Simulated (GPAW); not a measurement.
An input for GPAW 26.7.0 (CaC2 (I4/mmm)):

```python
import json
import numpy as np
from gpaw.mpi import world
from gpaw.hybrids.energy import non_self_consistent_energy
from gpaw.xc.rpa import RPACorrelation

exx = non_self_consistent_energy('full.gpw', 'EXX')
ecut = [144.0, 168.0, 192.0, 216.0, 240.0]
rpa = RPACorrelation('full.gpw', ecut=ecut, nfrequencies=10, skip_gamma=False, txt='rpa.txt')
res = {'exx_terms': exx, 'ec': rpa.calculate()}

if world.rank == 0:
    with open('result.json', 'w') as f:
        json.dump(res, f, default=lambda x: x.tolist())
```

```sh
mpirun -n 4 gpaw python run.py
```

The stored states that it reads are on a 4×4×4 mesh. Symmetry: I4/mmm, No. 139, tetragonal system. The conventional cell has a = 3.869 Å, b = 3.869 Å, c = 6.404 Å, α = 90.00°, β = 90.00°, γ = 90.00°. Nearest to Ca lie 10 C at 2.58 to 2.81 Å. Nearest to C lie 1 C at 1.25 Å and 5 Ca at 2.58 to 2.81 Å. Farther neighbours are not listed.

**Question.** Estimate wall time and host memory on 4 MPI ranks of Arm Neoverse V2, shared host.

It took 11 min; on shared hardware allow 5.3 min to 21 min. Peak host memory was 1.4 GiB.

[Paths, hosts, dates, memory and timing lines, banners, echoed tables and standing remarks are left out of the program output.]

[Logs are printed without paths, hosts, clocks, repeated set-up lines and the standing remarks that a program may print on its own settings, such as how far it seeks lower states.]

[Runs of the session that timed out or met a known fault of the program may be left out.]

[Hosts, paths, dates, database ids (printed as entryN), source tags and the programs' standing remarks are cut or masked in the printed files.]
